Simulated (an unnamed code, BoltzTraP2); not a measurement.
# Strain and the band edges of MgO (Periclase)

What does a small strain do to the gap and valleys of MgO (Periclase)?

Calculated with the unnamed code; DFT PBEsol, scalar-relativistic, plane waves, PAW.

The experiments to compare with:

“Electronic structure of alkaline earth and post-transition metal oxides” (2009, arxiv:0908.1581) quotes from earlier work for MgO, rocksalt (bulk crystal): band gap (literature experimental gap) 7.83 eV [Literature value based on experiment; other listed experimental values range from 7.7 to …].

The database entry behind the starting cell differs from later determinations by our own check (about 0.1 % long), so it need not match the best structure at ambient conditions.

### 1. The structure

Symmetry: Fm-3m, No. 225, cubic system. Conventional cell: a = 4.217 Å, b = 4.217 Å, c = 4.217 Å, α = 90.00°, β = 90.00°, γ = 90.00°. Nearest to Mg lie 6 O at 2.11 Å. Nearest to O lie 6 Mg at 2.11 Å. Farther neighbours and most contacts between anions are not listed.

Coordinates:

```cif
data_structure
_symmetry_space_group_name_H-M 'Fm-3m'
_symmetry_Int_Tables_number 225
_cell_length_a 4.2170
_cell_length_b 4.2170
_cell_length_c 4.2170
_cell_angle_alpha 90.000
_cell_angle_beta 90.000
_cell_angle_gamma 90.000
_cell_volume 74.99
loop_
_atom_site_label
_atom_site_type_symbol
_atom_site_symmetry_multiplicity
_atom_site_Wyckoff_symbol
_atom_site_fract_x
_atom_site_fract_y
_atom_site_fract_z
_atom_site_occupancy
Mg1 Mg 4 a 0.00000 0.00000 0.00000 1
O1 O 4 b 0.50000 0.00000 0.00000 1
```

### 2. The cell as tabulated

The cell keeps its given size, so that the results do not carry the functional's error in volume. Symmetry or small forces leave the ions in place.

input.yaml

```yaml
crystal:
  lattice:
    - [0.0, 2.1085, 2.1085]
    - [2.1085, 0.0, 2.1085]
    - [2.1085, 2.1085, 0.0]
  atoms:
    - { symbol: Mg, position: [0.0, 0.0, 0.0] }
    - { symbol: O, position: [0.5, 0.5, 0.5] }
kpoints:
  mp_grid: { grid: [10, 10, 10] }
hamiltonian:
  xc: pbesol
scf:
  occupations: { method: gaussian, width: 0.02 }
output:
  forces: true
  stress: true
  eigenvalues: true
  populations: true
```

On the command line:

```console
dft run input.yaml --threads 4 --pin off --max-ram 9216MiB --backend cpu --events-out ev --progress --plain --runs-dir out
```

Numbers of over 12 decimals in the logs are rounded to 6 here.

Log:

```text
Engine: dft, aarch64-unknown-linux-gnu
Pseudopotentials: kind: paw
Pseudopotential: Mg, paw, valence charge 10, recommended cutoff 420 eV (normal), Mg.paw
Pseudopotential: O, paw, valence charge 6, recommended cutoff 420 eV (normal), O.paw
Functional definition: PBEsol
  exchange = pbesol_x
  correlation = pbesol_c
Crystal: 2 atoms, lattice volume = 18.748 Å³
[...]
k-point 1: bands = [... 4 lower, -9.0960, 7.3079, 7.9021, 7.9021, 13.2047, 22.3480, 23.8624, 23.8624]
  k-point 2: bands = [... 4 lower, -8.7924, 5.9759, 7.7307, 7.7307, 14.3986, 20.8298, 24.3404, 24.3404]
  k-point 46: bands = [... 4 lower, -7.5847, 4.6154, 5.4262, 6.2255, 18.8116, 19.6784, 19.9935, 23.7337]
--- Löwdin populations: 2 sites ---
  site symbol       q [e]
     0     Mg      8.4738
     1      O      7.3745
  spilling = 0.009484 (of n_electrons = 16.000000)
[key lines of the parts left out:]
SCF converged after 6 iterations
Free energy (F): -2475.871378 eV
Fermi energy:    10.270186 eV
P = ⅓ Tr σ = -0.3211 GPa (-3.211 kbar)
```

Wall time 0.38 s (4 threads of Arm Neoverse V2, shared host); peak memory 0.26 GiB; 1 s of CPU time.

This step gave:

| Quantity | Value |
| --- | --- |
| free energy | -2475.8714 eV |
| pressure | -0.3211 GPa |
| energy per atom | -1237.9357 eV |
| volume per atom | 9.374 Å³ |
| VBM k | 0, 0, 0 |
| CBM k | 0, 0, 0 |
| gap on the ground-state mesh | 4.600 eV |
| direct gap on the ground-state mesh | 4.600 eV |

At this level the gap is 4.60 eV on the k-mesh of the self-consistent run, which can miss the band edges.

### 3. Effective masses

The curvature is taken from levels at small steps around each extremum, in 13 directions and at two step lengths.

input.yaml, the sections that differ from step 2:

```yaml
scf:
  occupations: { method: gaussian, width: 0.01 }
  n_extra_bands: 8
output:
  eigenvalues: true
  eigenstates:
    kpoints:
      - [0.0, 0.0, 0.0]
      - [0.0, 0.002684626, 0.002684626]
      - [0.002684626, 0.0, 0.002684626]
      - [0.002684626, 0.002684626, 0.0]
      - [0.001898317, 0.001898317, 0.003796634]
      - [-0.001898317, 0.001898317, 0.0]
      - [0.001898317, 0.003796634, 0.001898317]
      - [-0.001898317, 0.0, 0.001898317]
      [... 98 more points cut here ...]
checkpoint:
  read: start.run
  write: ck
  compress: false
  write_wavefunctions: false
  write_every: 100000
# crystal, kpoints, hamiltonian: as in step 2
```

Log:

```text
Warning: checkpoint.read: basis.xc_grid differs: saved 2, current 1 (points along each axis for each point of the dense box; where the key is left out runs that use forces, runs that use the stress, dielectric runs by a finite field, finite-displacement phonons, runs of phonons.displacement_patterns under a GGA or a meta-GGA, phonons by method: dfpt, dielectric runs by the response, runs on support functions, runs on [...]
[...]
--- Band table (eV; the first three rows and the last of 47) ---
  k-point 0: bands = [... 4 lower, -9.2065, 7.9701, 7.9701, 7.9701, 12.5703, 23.6252, 23.6252, 23.6252, ... 4 higher]
  k-point 1: bands = [... 4 lower, -9.0959, 7.3079, 7.9021, 7.9021, 13.2048, 22.3481, 23.8625, 23.8625, ... 4 higher]
  k-point 2: bands = [... 4 lower, -8.7923, 5.9759, 7.7307, 7.7307, 14.3987, 20.8299, 24.3405, 24.3405, ... 4 higher]
  k-point 46: bands = [... 4 lower, -7.5846, 4.6155, 5.4262, 6.2255, 18.8116, 19.6784, 19.9936, 23.7338, ... 4 higher]
[key lines of the parts left out:]
SCF converged after 6 iterations
Free energy (F): -2475.871403 eV
Fermi energy:    10.270201 eV
```

The job ended after 0.62 s (4 threads; peak memory 0.24 GiB; 1.8 s of CPU time).

This step gave:

```
gap                             : 4.600 eV
least direct gap at the extrema : 4.600 eV
```

Principal masses from central differences at 0.008 and 0.03 1/Å; none where several bands meet, where no mass tensor could be fitted or where the gap at the point is too small for a parabola. Band extrema:

| band | point | k1 | k2 | k3 | valleys in the zone | degeneracy | E - E_VBM (eV) | direct gap there (eV) | m1 (m_e) | m2 (m_e) | m3 (m_e) | DOS mass of one valley (m_e) | conductivity mass (m_e) | non-parabolicity (1/eV) |
| --- | --- | --- | --- | --- | --- | --- | --- | --- | --- | --- | --- | --- | --- | --- |
| conduction | Γ | 0 | 0 | 0 | 1 | 1 | 4.6 | 4.6 | 0.34 | 0.34 | 0.34 | 0.34 | 0.34 | - |
| valence | Γ | 0 | 0 | 0 | 1 | 3 | 0 | 4.6 | - | - | - | - | - | - |

The refined gap is 4.600 eV, within a few meV of the value on the ground-state mesh. The valence top is threefold here, which spin–orbit coupling would split.

### 4. Strained cell: uniform, +0.5 %

Uniform scaling of the cell gives the volume potentials and the stiffness against it.

The cell differs from the one that the last finished run ended in (a 2.982 → 2.997 Å, b 2.982 → 2.997 Å, c 2.982 → 2.997 Å).

input.yaml

```yaml
crystal:
  lattice:
    - [0.0, 2.1190425, 2.1190425]
    - [2.1190425, 0.0, 2.1190425]
    - [2.1190425, 2.1190425, 0.0]
  atoms:
    - { symbol: Mg, position: [0.0, 0.0, 0.0] }
    - { symbol: O, position: [0.5, 0.5, 0.5] }
kpoints:
  mp_grid: { grid: [8, 8, 8] }
hamiltonian:
  xc: pbesol
scf:
  occupations: { method: gaussian, width: 0.01 }
  n_extra_bands: 8
output:
  forces: true
  stress: true
  eigenvalues: true
  eigenstates: { kpoints: [[0.0, 0.0, 0.0], [0.0, 0.0, 0.0]] }
  write_potential: true
  volumetric_format: npy
```

Log:

```text
[...]
Crystal: 2 atoms, lattice volume = 19.030 Å³
Basis set: ecut = 420 eV, 339 PW (Γ), exchange–correlation on 48×48×48 points (8 copies of the dense FFT grid, shifted against one another)
Bands: 16, of which v1, the nominal top of the filled ones, is band 8 counted from 1 (7 counted from 0)
Symmetry: 48 space group operations
[...]
k-points: 29 of 512
[...]
k-point 0: bands = [... 4 lower, -9.3142, 7.7867, 7.7867, 7.7867, 12.2449, 23.3578, 23.3578, 23.3578, ... 4 higher]
  k-point 1: bands = [... 4 lower, -9.1481, 6.8236, 7.6855, 7.6855, 13.1678, 21.6525, 23.7036, 23.7036, ... 4 higher]
  k-point 2: bands = [... 4 lower, -8.7177, 5.1302, 7.4540, 7.4540, 14.6109, 20.0937, 24.1628, 24.1628, ... 4 higher]
  k-point 28: bands = [... 4 lower, -7.7321, 4.8622, 4.8622, 6.0297, 19.1703, 19.1703, 19.6426, 22.9475, ... 4 higher]
[key lines of the parts left out:]
SCF converged after 6 iterations
Free energy (F): -2475.868621 eV
Fermi energy:    10.015832 eV
P = ⅓ Tr σ = -2.5854 GPa (-25.854 kbar)
```

The job ended after 0.4 s (4 threads; peak memory 0.25 GiB; 0.98 s of CPU time).

From the run's Fermi level; bands 1 to 8 are filled. Levels at the listed points:

| k1 | k2 | k3 | band 6 (eV) | band 7 (eV) | band 8 (eV) | band 9 (eV) | band 10 (eV) | band 11 (eV) |
| --- | --- | --- | --- | --- | --- | --- | --- | --- |
| 0 | 0 | 0 | -2.229 | -2.229 | -2.229 | 2.229 | 13.34 | 13.34 |
| 0 | 0 | 0 | -2.229 | -2.229 | -2.229 | 2.229 | 13.34 | 13.34 |

The pressure is -2.59 GPa.

The run ends at a pressure of -2.59 GPa.

### 5. Strained cell: uniform, -0.5 %

The opposite sign, so that central differences cancel the even orders.

The cell differs from the one that the last finished run ended in (a 2.997 → 2.967 Å, b 2.997 → 2.967 Å, c 2.997 → 2.967 Å).

input.yaml, as its differences from that of step 4:

```diff
@@ -2,5 +2,5 @@
   lattice:
-    - [0.0, 2.1190425, 2.1190425]
-    - [2.1190425, 0.0, 2.1190425]
-    - [2.1190425, 2.1190425, 0.0]
+    - [0.0, 2.0979575, 2.0979575]
+    - [2.0979575, 0.0, 2.0979575]
+    - [2.0979575, 2.0979575, 0.0]
   atoms:
```

Log:

```text
[...]
Crystal: 2 atoms, lattice volume = 18.468 Å³
Basis set: ecut = 420 eV, 339 PW (Γ), exchange–correlation on 40×40×40 points (8 copies of the dense FFT grid, shifted against one another)
Bands: 16, of which v1, the nominal top of the filled ones, is band 8 counted from 1 (7 counted from 0)
Symmetry: 48 space group operations
[...]
k-points: 29 of 512
[...]
k-point 0: bands = [... 4 lower, -9.0967, 8.1574, 8.1574, 8.1574, 12.9029, 23.8965, 23.8965, 23.8965, ... 4 higher]
  k-point 1: bands = [... 4 lower, -8.9213, 7.1846, 8.0514, 8.0514, 13.8218, 22.1810, 24.2603, 24.2603, ... 4 higher]
  k-point 2: bands = [... 4 lower, -8.4656, 5.4448, 7.8072, 7.8072, 15.2516, 20.6535, 24.7779, 24.7779, ... 4 higher]
  k-point 28: bands = [... 4 lower, -7.4212, 5.1401, 5.1401, 6.3461, 19.7431, 19.7431, 20.3712, 23.7104, ... 4 higher]
[key lines of the parts left out:]
SCF converged after 6 iterations
Free energy (F): -2475.869782 eV
Fermi energy:    10.530155 eV
P = ⅓ Tr σ = 2.0966 GPa (20.966 kbar)
```

It took 0.38 s on 4 threads; peak memory 0.25 GiB; 0.92 s of CPU time.

From the run's Fermi level; bands 1 to 8 are filled. Levels at the listed points:

| k1 | k2 | k3 | band 6 (eV) | band 7 (eV) | band 8 (eV) | band 9 (eV) | band 10 (eV) | band 11 (eV) |
| --- | --- | --- | --- | --- | --- | --- | --- | --- |
| 0 | 0 | 0 | -2.373 | -2.373 | -2.373 | 2.373 | 13.37 | 13.37 |
| 0 | 0 | 0 | -2.373 | -2.373 | -2.373 | 2.373 | 13.37 | 13.37 |

The pressure is 2.10 GPa.

The run ends at a pressure of 2.10 GPa.

### 6. Strained cell: along z, +0.5 %

A stretch along z lowers the symmetry: it can split degenerate edges and shift valleys on the z axis against those on x and y.

The cell differs from the one that the last finished run ended in (a 2.967 → 2.989 Å, b 2.967 → 2.989 Å, c 2.967 → 2.982 Å).

input.yaml, as its differences from that of step 5:

```diff
@@ -2,5 +2,5 @@
   lattice:
-    - [0.0, 2.0979575, 2.0979575]
-    - [2.0979575, 0.0, 2.0979575]
-    - [2.0979575, 2.0979575, 0.0]
+    - [0.0, 2.1085, 2.1190425]
+    - [2.1085, 0.0, 2.1190425]
+    - [2.1085, 2.1085, 0.0]
   atoms:
```

Log:

```text
[...]
Crystal: 2 atoms, lattice volume = 18.842 Å³
Basis set: ecut = 420 eV, 339 PW (Γ), exchange–correlation on 40×40×40 points (8 copies of the dense FFT grid, shifted against one another)
Bands: 16, of which v1, the nominal top of the filled ones, is band 8 counted from 1 (7 counted from 0)
Symmetry: 16 space group operations
[...]
k-points: 59 of 512
[...]
k-point 0: bands = [... 4 lower, -9.2426, 7.9050, 7.9050, 7.9158, 12.4610, 23.5008, 23.5535, 23.5535, ... 4 higher]
  k-point 1: bands = [... 4 lower, -9.0735, 6.9421, 7.8037, 7.8078, 13.3825, 21.8272, 23.8674, 23.9079, ... 4 higher]
  k-point 2: bands = [... 4 lower, -8.6348, 5.2335, 7.5689, 7.5713, 14.8216, 20.2784, 24.3281, 24.4043, ... 4 higher]
  k-point 58: bands = [... 4 lower, -7.7037, 3.8175, 6.5774, 6.5774, 16.8892, 17.6952, 20.7439, 26.6626, ... 4 higher]
[key lines of the parts left out:]
SCF converged after 6 iterations
Free energy (F): -2475.870694 eV
Fermi energy:    10.188413 eV
P = ⅓ Tr σ = -1.0868 GPa (-10.868 kbar)
```

It took 0.49 s on 4 threads; peak memory 0.26 GiB; 1.4 s of CPU time.

From the run's Fermi level; bands 1 to 8 are filled. Levels at the listed points:

| k1 | k2 | k3 | band 6 (eV) | band 7 (eV) | band 8 (eV) | band 9 (eV) | band 10 (eV) | band 11 (eV) |
| --- | --- | --- | --- | --- | --- | --- | --- | --- |
| 0 | 0 | 0 | -2.283 | -2.283 | -2.273 | 2.273 | 13.31 | 13.37 |
| 0 | 0 | 0 | -2.283 | -2.283 | -2.273 | 2.273 | 13.31 | 13.37 |

The run ends at a pressure of -1.09 GPa.

### 7. Strained cell: along z, -0.5 %

The opposite sign, so that central differences cancel the even orders.

The cell differs from the one that the last finished run ended in (a 2.989 → 2.974 Å, b 2.989 → 2.974 Å, γ 59.8 → 60.2°).

input.yaml, as its differences from that of step 6:

```diff
@@ -2,4 +2,4 @@
   lattice:
-    - [0.0, 2.1085, 2.1190425]
-    - [2.1085, 0.0, 2.1190425]
+    - [0.0, 2.1085, 2.0979575]
+    - [2.1085, 0.0, 2.0979575]
     - [2.1085, 2.1085, 0.0]
```

Log:

```text
[...]
Crystal: 2 atoms, lattice volume = 18.654 Å³
Basis set: ecut = 420 eV, 339 PW (Γ), exchange–correlation on 40×40×40 points (8 copies of the dense FFT grid, shifted against one another)
Bands: 16, of which v1, the nominal top of the filled ones, is band 8 counted from 1 (7 counted from 0)
Symmetry: 16 space group operations
[...]
k-points: 59 of 512
[...]
k-point 0: bands = [... 4 lower, -9.1701, 8.0248, 8.0358, 8.0358, 12.6803, 23.6978, 23.6978, 23.7510, ... 4 higher]
  k-point 1: bands = [... 4 lower, -8.9979, 7.0626, 7.9256, 7.9299, 13.6005, 22.0034, 24.0529, 24.0935, ... 4 higher]
  k-point 2: bands = [... 4 lower, -8.5508, 5.3383, 7.6866, 7.6890, 15.0351, 20.4649, 24.5328, 24.6096, ... 4 higher]
  k-point 58: bands = [... 4 lower, -7.5838, 3.9252, 6.6587, 6.6587, 16.9552, 17.9157, 21.0590, 26.8579, ... 4 higher]
[key lines of the parts left out:]
SCF converged after 6 iterations
Free energy (F): -2475.871042 eV
Fermi energy:    10.358038 eV
P = ⅓ Tr σ = 0.4725 GPa (4.725 kbar)
```

Elapsed: 0.49 s, on 4 threads; peak memory 0.26 GiB; 1.3 s of CPU time.

From the run's Fermi level; bands 1 to 8 are filled. Levels at the listed points:

| k1 | k2 | k3 | band 6 (eV) | band 7 (eV) | band 8 (eV) | band 9 (eV) | band 10 (eV) | band 11 (eV) |
| --- | --- | --- | --- | --- | --- | --- | --- | --- |
| 0 | 0 | 0 | -2.333 | -2.322 | -2.322 | 2.322 | 13.34 | 13.34 |
| 0 | 0 | 0 | -2.333 | -2.322 | -2.322 | 2.322 | 13.34 | 13.34 |

The run ends at a pressure of 0.47 GPa.

### 8. Strained cell: shear along [111], +0.5 %

A shear along [111] gives the trigonal potential and C44.

The cell differs from the one that the last finished run ended in (a 2.974 → 2.997 Å, b 2.974 → 2.997 Å, c 2.982 → 2.997 Å, α 59.9 → 59.3°, β 59.9 → 59.3°, γ 60.2 → 59.3°).

input.yaml, as its differences from that of step 7:

```diff
@@ -2,5 +2,5 @@
   lattice:
-    - [0.0, 2.1085, 2.0979575]
-    - [2.1085, 0.0, 2.0979575]
-    - [2.1085, 2.1085, 0.0]
+    - [0.021085, 2.1190425, 2.1190425]
+    - [2.1190425, 0.021085, 2.1190425]
+    - [2.1190425, 2.1190425, 0.021085]
   atoms:
```

Log:

```text
[...]
Crystal: 2 atoms, lattice volume = 18.746 Å³
Basis set: ecut = 420 eV, 339 PW (Γ), exchange–correlation on 48×48×48 points (8 copies of the dense FFT grid, shifted against one another)
Bands: 16, of which v1, the nominal top of the filled ones, is band 8 counted from 1 (7 counted from 0)
Symmetry: 12 space group operations
[...]
k-points: 65 of 512
[...]
k-point 0: bands = [... 4 lower, -9.2051, 7.8961, 8.0102, 8.0102, 12.5689, 23.3429, 23.7733, 23.7733, ... 4 higher]
  k-point 1: bands = [... 4 lower, -9.0329, 7.0271, 7.8060, 7.9035, 13.4899, 21.9660, 23.7596, 24.1172, ... 4 higher]
  k-point 2: bands = [... 4 lower, -8.5859, 5.3096, 7.5680, 7.6586, 14.9181, 20.4093, 24.2858, 24.5467, ... 4 higher]
  k-point 64: bands = [... 4 lower, -7.9018, 3.2608, 7.3833, 7.3833, 15.8019, 20.2671, 24.3434, 24.3434, ... 4 higher]
[key lines of the parts left out:]
SCF converged after 6 iterations
Free energy (F): -2475.868761 eV
Fermi energy:    10.289555 eV
P = ⅓ Tr σ = -0.3076 GPa (-3.076 kbar)
```

Run time: 0.54 s. Hardware: 4 threads; peak memory 0.26 GiB.

[end of part 1 of 2]

[Launcher and loader lines and one remark on files are left out of these logs.]

[Logs are printed without paths, hosts, clocks, repeated set-up lines and the standing remarks that a program may print on its own settings, such as how far it seeks lower states.]

[Hosts, paths, dates, database ids (printed as entryN), source tags and the programs' standing remarks are cut or masked in the printed files.]
